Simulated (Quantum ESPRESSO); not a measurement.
# Collinear magnetic orders of Rb2MnF4 with Quantum ESPRESSO, part 2 of 3

Aim: find out which collinear order of Rb2MnF4 costs least.

Quantum ESPRESSO 7.5; PBE with U = 4 eV on Mn d (ortho-atomic projectors); plane waves with GBRV 1.5 PBE potentials, no spin-orbit coupling.

So far, absolute magnetization (μB): step 2 (start 1: ferro +) 5.01.

## 3. Start 2: antiferro q=(0,0,1/2) +−

This order needs a doubled cell of 14 atoms. The wavevector q is in fractions of the reciprocal vectors of the crystal's primitive cell, as the cells of these inputs are built from it; moments change sign between cells as cos(2π q·R).

File pw.in:

```
&CONTROL
  calculation = 'scf'
  prefix = 'pwscf'
  outdir = './tmp'
  pseudo_dir = './pseudo'
  disk_io = 'nowf'
/
&SYSTEM
  ibrav = 0
  celldm(1) = 8
  nat = 14
  ntyp = 4
  ecutwfc = 40
  ecutrho = 280
  nbnd = 79
  occupations = 'smearing'
  smearing = 'fd'
  degauss = 0.00367493
  nspin = 2
  starting_magnetization(1) = 0
  starting_magnetization(2) = 0.3
  starting_magnetization(3) = -0.3
  starting_magnetization(4) = 0
/
&ELECTRONS
  conv_thr = 2.8d-08
  electron_maxstep = 150
  mixing_beta = 0.3
/
ATOMIC_SPECIES
Rb     85.4678 rb_pbe_v1.uspp.F.UPF
Mn1    54.9380 mn_pbe_v1.5.uspp.F.UPF
Mn2    54.9380 mn_pbe_v1.5.uspp.F.UPF
F      18.9984 f_pbe_v1.4.uspp.F.UPF
CELL_PARAMETERS alat
  -0.4960531077143    0.4960531077143    1.6263455460061
   0.4960531077143   -0.4960531077143    1.6263455460061
   0.9921062154285    0.9921062154285   -3.2526910920121
ATOMIC_POSITIONS crystal
Rb      0.3536892100    0.3536892100    0.0000000000
Rb      0.3536892100    0.3536892100    0.5000000000
Rb      0.6463107900    0.6463107900    0.0000000000
Rb      0.6463107900    0.6463107900    0.5000000000
Mn1     0.0000000000    0.0000000000    0.0000000000
Mn2     0.0000000000    0.0000000000    0.5000000000
F       0.1527466900    0.1527466900    0.0000000000
F       0.1527466900    0.1527466900    0.5000000000
F       0.8472533100    0.8472533100    0.0000000000
F       0.8472533100    0.8472533100    0.5000000000
F       0.5000000000    0.0000000000    0.2500000000
F       0.5000000000    0.0000000000    0.7500000000
F       0.0000000000    0.5000000000    0.2500000000
F       0.0000000000    0.5000000000    0.7500000000
K_POINTS automatic
8 8 4 0 0 0
HUBBARD {ortho-atomic}
U Mn1-3d 4.0000
U Mn2-3d 4.0000
```

On the command line:

```console
OMP_NUM_THREADS=1 mpirun -n 4 pw.x -nk 4 -in pw.in > pw.out
```

What it wrote:

```text
[banner, memory and clock lines left out]
Program PWSCF v.7.5 starts

     Message from routine setup:
     using ibrav=0 with symmetry is DISCOURAGED, use correct ibrav instead

     bravais-lattice index     =            0
     lattice parameter (alat)  =       8.0000  a.u.
     unit-cell volume          =    1639.1893 (a.u.)^3
     number of atoms/cell      =           14
     number of atomic types    =            4
     number of electrons       =       122.00
     number of Kohn-Sham states=           79
     kinetic-energy cutoff     =      40.0000  Ry
     charge density cutoff     =     280.0000  Ry
     scf convergence threshold =      2.8E-08
     mixing beta               =       0.3000
     number of iterations used =            8  plain     mixing
     Exchange-correlation=  SLA  PW   PBX  PBC
                           (   1   4   3   4   0   0   0)
     Hubbard projectors: ortho-atomic
     Hubbard parameters of DFT+U (Dudarev formulation) in eV:
     U(Mn1-3d) =  4.0000
     U(Mn2-3d) =  4.0000

     Internal variables: lda_plus_u =T, lda_plus_u_kind = 0

     Internal variables: orbital_resolved =F, hub_pot_fix =F, apply_U = F

     celldm(1)=   8.000000  celldm(2)=   0.000000  celldm(3)=   0.000000
     celldm(4)=   0.000000  celldm(5)=   0.000000  celldm(6)=   0.000000

     crystal axes: (cart. coord. in units of alat)
               a(1) = (  -0.496053   0.496053   1.626346 )
               a(2) = (   0.496053  -0.496053   1.626346 )
               a(3) = (   0.992106   0.992106  -3.252691 )

     reciprocal axes: (cart. coord. in units 2 pi/alat)
               b(1) = (  0.000000  1.007957  0.307438 )
               b(2) = (  1.007957  0.000000  0.307438 )
               b(3) = (  0.503978  0.503978  0.000000 )

     PseudoPot. # 1 for Rb read from file:
     rb_pbe_v1.uspp.F.UPF
     Pseudo is Ultrasoft + core correction, Zval =  9.0

     PseudoPot. # 2 for Mn read from file:
     mn_pbe_v1.5.uspp.F.UPF
     Pseudo is Ultrasoft + core correction, Zval = 15.0

     PseudoPot. # 3 for Mn read from file:
     mn_pbe_v1.5.uspp.F.UPF
     Pseudo is Ultrasoft + core correction, Zval = 15.0

     PseudoPot. # 4 for F  read from file:
     f_pbe_v1.4.uspp.F.UPF
     Pseudo is Ultrasoft, Zval =  7.0

     atomic species   valence    mass     pseudopotential
     Rb                9.00    85.46780     Rb( 1.00)
     Mn1              15.00    54.93800     Mn( 1.00)
     Mn2              15.00    54.93800     Mn( 1.00)
     F                 7.00    18.99840     F ( 1.00)

     Starting magnetic structure
     atomic species   magnetization
     Rb              0.000
     Mn1             0.300
     Mn2            -0.300
     F               0.000

      8 Sym. Ops., with inversion, found

   Cartesian axes

     site n.     atom                  positions (alat units)
         1        Rb     tau(   1) = (  -0.0000000  -0.0000000   1.1504417  )
         2        Rb     tau(   2) = (   0.4960531   0.4960531  -0.4759038  )
         3        Rb     tau(   3) = (   0.0000000   0.0000000   2.1022493  )
         4        Rb     tau(   4) = (   0.4960531   0.4960531   0.4759038  )
         5        Mn1    tau(   5) = (   0.0000000   0.0000000   0.0000000  )
         6        Mn2    tau(   6) = (   0.4960531   0.4960531  -1.6263455  )
         7        F      tau(   7) = (  -0.0000000  -0.0000000   0.4968378  )
         8        F      tau(   8) = (   0.4960531   0.4960531  -1.1295077  )
         9        F      tau(   9) = (   0.0000000   0.0000000   2.7558533  )
        10        F      tau(  10) = (   0.4960531   0.4960531   1.1295077  )
        11        F      tau(  11) = (  -0.0000000   0.4960531   0.0000000  )
        12        F      tau(  12) = (   0.4960531   0.9921062  -1.6263455  )
        13        F      tau(  13) = (   0.4960531  -0.0000000   0.0000000  )
        14        F      tau(  14) = (   0.9921062   0.4960531  -1.6263455  )

     number of k points=    55  Fermi-Dirac smearing, width (Ry)=  0.0037
                       cart. coord. in units 2pi/alat
        k(    1) = (   0.0000000   0.0000000   0.0000000), wk =   0.0039062
        k(    2) = (   0.1259946   0.1259946   0.0000000), wk =   0.0078125
        k(    3) = (  -0.2519891  -0.2519891   0.0000000), wk =   0.0039062
        k(    4) = (   0.1259946   0.0000000   0.0384297), wk =   0.0312500
        k(    5) = (   0.2519891   0.1259946   0.0384297), wk =   0.0312500
        [... 50 further k-points ...]

     Dense  grid:   129703 G-vectors     FFT dimensions: (  75,  75, 160)

     Smooth grid:    56107 G-vectors     FFT dimensions: (  60,  60, 120)

     Check: negative core charge=   -0.000017
     Generating pointlists ...
     new r_m :   0.2696 (alat units)  2.1569 (a.u.) for type    1
     new r_m :   0.2046 (alat units)  1.6370 (a.u.) for type    2
     new r_m :   0.2046 (alat units)  1.6370 (a.u.) for type    3
     new r_m :   0.2046 (alat units)  1.6370 (a.u.) for type    4

     Initial potential from superposition of free atoms

     starting charge     118.9778, renormalised to     122.0000

     negative rho (up, down):  1.478E-01 1.478E-01

     STARTING HUBBARD OCCUPATIONS:

     =================== HUBBARD OCCUPATIONS ===================
     ------------------------ ATOM    5 ------------------------
     Tr[ns(  5)] (up, down, total) =   5.00000  0.00000  5.00000
     Atomic magnetic moment for atom   5 =   5.00000
     [... lines left out ...]
     ------------------------ ATOM    6 ------------------------
     Tr[ns(  6)] (up, down, total) =   0.00000  5.00000  5.00000
     Atomic magnetic moment for atom   6 =  -5.00000
     [... lines left out ...]
     Number of occupied Hubbard levels =   10.0000

     Atomic wfc used for Hubbard projectors are orthogonalized

     Starting wfcs are   98 randomized atomic wfcs

     Self-consistent Calculation

     iteration #  1     ecut=    40.00 Ry     beta= 0.30
     Davidson diagonalization with overlap
     ethr =  1.00E-02,  avg # of iterations =  2.1

     =================== HUBBARD OCCUPATIONS ===================
     ------------------------ ATOM    5 ------------------------
     Tr[ns(  5)] (up, down, total) =   4.94348  0.14360  5.08708
     Atomic magnetic moment for atom   5 =   4.79988
     [... lines left out ...]
     ------------------------ ATOM    6 ------------------------
     Tr[ns(  6)] (up, down, total) =   0.14360  4.94348  5.08708
     Atomic magnetic moment for atom   6 =  -4.79987
     [... lines left out ...]
     Number of occupied Hubbard levels =   10.1742

     Threshold (ethr) on eigenvalues was too large:
     Diagonalizing with lowered threshold

     Davidson diagonalization with overlap
     ethr =  8.94E-04,  avg # of iterations =  2.0

     negative rho (up, down):  1.457E-01 1.457E-01

     total energy              =   -1025.17140121 Ry
     estimated scf accuracy    <       1.10476210 Ry

     total magnetization       =    -0.00 Bohr mag/cell
     absolute magnetization    =     9.76 Bohr mag/cell

     iteration #  2     ecut=    40.00 Ry     beta= 0.30
     Davidson diagonalization with overlap
     ethr =  9.06E-04,  avg # of iterations =  2.1

     negative rho (up, down):  1.450E-01 1.451E-01

     total energy              =   -1025.29238524 Ry
     estimated scf accuracy    <       0.14063044 Ry

     total magnetization       =    -0.00 Bohr mag/cell
     absolute magnetization    =     9.75 Bohr mag/cell

     [... further iterations left out ...]

     iteration #  9     ecut=    40.00 Ry     beta= 0.30
     Davidson diagonalization with overlap
     ethr =  5.45E-10,  avg # of iterations =  2.6

     negative rho (up, down):  1.459E-01 1.459E-01

     total energy              =   -1025.31151736 Ry
     estimated scf accuracy    <       0.00000007 Ry

     total magnetization       =    -0.00 Bohr mag/cell
     absolute magnetization    =     9.79 Bohr mag/cell

     iteration # 10     ecut=    40.00 Ry     beta= 0.30
     Davidson diagonalization with overlap
     ethr =  5.65E-11,  avg # of iterations =  3.9

     negative rho (up, down):  1.459E-01 1.459E-01

     Magnetic moment per site  (integrated on atomic sphere of radius R)
     atom   1 (R=0.270)  charge=  7.0141  magn=  0.0005
     atom   2 (R=0.270)  charge=  7.0141  magn= -0.0005
     atom   3 (R=0.270)  charge=  7.0141  magn=  0.0005
     atom   4 (R=0.270)  charge=  7.0141  magn= -0.0005
     atom   5 (R=0.205)  charge= 12.3473  magn=  4.2111
     atom   6 (R=0.205)  charge= 12.3473  magn= -4.2111
     atom   7 (R=0.205)  charge=  6.6725  magn=  0.0281
     atom   8 (R=0.205)  charge=  6.6725  magn= -0.0281
     atom   9 (R=0.205)  charge=  6.6725  magn=  0.0281
     atom  10 (R=0.205)  charge=  6.6725  magn= -0.0281
     atom  11 (R=0.205)  charge=  6.7103  magn= -0.0000
     atom  12 (R=0.205)  charge=  6.7103  magn= -0.0000
     atom  13 (R=0.205)  charge=  6.7103  magn= -0.0000
     atom  14 (R=0.205)  charge=  6.7103  magn= -0.0000

     End of self-consistent calculation

     =================== HUBBARD OCCUPATIONS ===================
     ------------------------ ATOM    5 ------------------------
     Tr[ns(  5)] (up, down, total) =   4.98156  0.22572  5.20727
     Atomic magnetic moment for atom   5 =   4.75584
     [... lines left out ...]
     ------------------------ ATOM    6 ------------------------
     Tr[ns(  6)] (up, down, total) =   0.22572  4.98156  5.20727
     Atomic magnetic moment for atom   6 =  -4.75584
     [... lines left out ...]
     Number of occupied Hubbard levels =   10.4145

     Number of k-points >= 100: set verbosity='high' to print the bands.

     the Fermi energy is     6.9363 ev

!    total energy              =   -1025.31151752 Ry
     estimated scf accuracy    <       0.00000002 Ry
     smearing contrib. (-TS)   =       0.00000000 Ry
     internal energy E=F+TS    =   -1025.31151752 Ry

     The total energy is F=E-TS. E is the sum of the following terms:
     one-electron contribution =    -685.50184612 Ry
     hartree contribution      =     401.35955288 Ry
     xc contribution           =    -181.75837884 Ry
     ewald contribution        =    -559.47860384 Ry
     Hubbard energy            =       0.06775840 Ry

     total magnetization       =    -0.00 Bohr mag/cell
     absolute magnetization    =     9.79 Bohr mag/cell

     convergence has been achieved in  10 iterations
```

Elapsed: 11 min, on 4 MPI ranks of Intel Xeon 6975P-C (Granite Rapids), shared host; peak memory 2.5 GiB; 42 min of CPU time.

Spin moment in the atom's sphere by atom:

```tsv
atom	spin moment in the atom's sphere (μB)
Rb1	0.00
Rb2	0.00
Rb3	0.00
Rb4	0.00
Mn5	4.21
Mn6	-4.21
F7	0.03
F8	-0.03
F9	0.03
F10	-0.03
F11	0.00
F12	0.00
F13	0.00
F14	0.00
```

Read from the output:

* smearing term TS: 0 eV
* magnetization: 0 μB
* absolute magnetization: 9.791 μB
* final state: antiferromagnetic

Spin density in the ab plane at fractional z = 0.000, with atoms of Rb and Mn and F within 0.2 Å of it.

Values in e/Å³, 11 rows by 16 columns, each cell a mean:
```
4.7 2.3 0.3 0.0 0.0 0.0 0.0 0.0 0.0 0.0 0.0 0.0 0.0 0.0 0.2 1.9
0.3 0.6 0.3 0.1 0.0 0.0 0.0 0.0 0.0 0.0 0.0 0.0 0.0 0.1 0.0 0.0
0.0 0.0 0.1 0.0 0.0 0.0 0.0 0.0 0.0 0.0 0.0 0.0 0.0 0.0 0.0 0.0
0.0 0.0 0.0 0.0 0.0 0.0 0.0 0.0 0.0 0.0 0.0 0.0 0.0 0.0 0.0 0.0
0.0 0.0 0.0 0.0 0.0 0.0 0.0 0.0 0.0 0.0 0.0 0.0 0.0 0.0 0.0 0.0
0.0 0.0 0.0 0.0 0.0 0.0 0.0 0.0 0.0 0.0 0.0 0.0 0.0 0.0 0.0 0.0
0.0 0.0 0.0 0.0 0.0 0.0 0.0 0.0 0.0 0.0 0.0 0.0 0.0 0.0 0.0 0.0
0.0 0.0 0.0 0.0 0.0 0.0 0.0 0.0 0.0 0.0 0.0 0.0 0.0 0.0 0.0 0.0
0.0 0.0 0.0 0.0 0.0 0.0 0.0 0.0 0.0 0.0 0.0 0.0 0.0 0.1 0.1 0.0
0.1 0.0 0.1 0.0 0.0 0.0 0.0 0.0 0.0 0.0 0.0 0.0 0.1 0.3 0.8 0.7
3.5 0.5 0.0 0.0 0.0 0.0 0.0 0.0 0.0 0.0 0.0 0.0 0.0 0.2 1.5 5.2
```
Columns run along a (7.5 Å), rows up along b (7.5 Å). Atoms in or near the plane, at fractional coordinates: Rb at (0.35, 0.35), Rb at (0.65, 0.65), Mn at (0.00, 0.00), F at (0.15, 0.15), F at (0.85, 0.85).

Valence density in the ab plane at fractional z = 0.000, with atoms of Rb and Mn and F within 0.2 Å of it. It is the smooth field of the valence electrons, not physical close to the nuclei.

Ten steps, logarithmic in the rise over the least value, from '0' (-2 e/Å³) to '9' (16 e/Å³), each cell a mean:
```
996555555555555665569
897555555555555677656
566555555555555689865
555555555555555568975
555555555566655556876
555555555566666555666
555555555556546655555
555555555556634655555
555555555555665665555
555555555555566665555
555566655555555665555
555566665555555555555
555556556555555555555
555556605655555555555
555555665665555555555
566555566665555555555
578765555665555555555
568975555555555555555
557886555555555555676
855676555555555555699
985555555555555555589
```
Columns run along a (7.5 Å), rows up along b (7.5 Å). Atoms in or near the plane, at fractional coordinates: Rb at (0.35, 0.35), Rb at (0.65, 0.65), Mn at (0.00, 0.00), F at (0.15, 0.15), F at (0.85, 0.85).

(Part 2 of 3 ends here.)

[Logs and program files are shortened in this print: banners, set-up blocks, solver, clock and traceback lines can be left out without a mark of their own.]

[Logs are printed without paths, hosts, clocks, repeated set-up lines and the standing remarks that a program may print on its own settings, such as how far it seeks lower states.]

[Hosts, paths, dates, database ids (printed as entryN), source tags and the programs' standing remarks are cut or masked in the printed files.]

[Where a cell is said to come from a database of computed structures, the database is the Materials Project.]
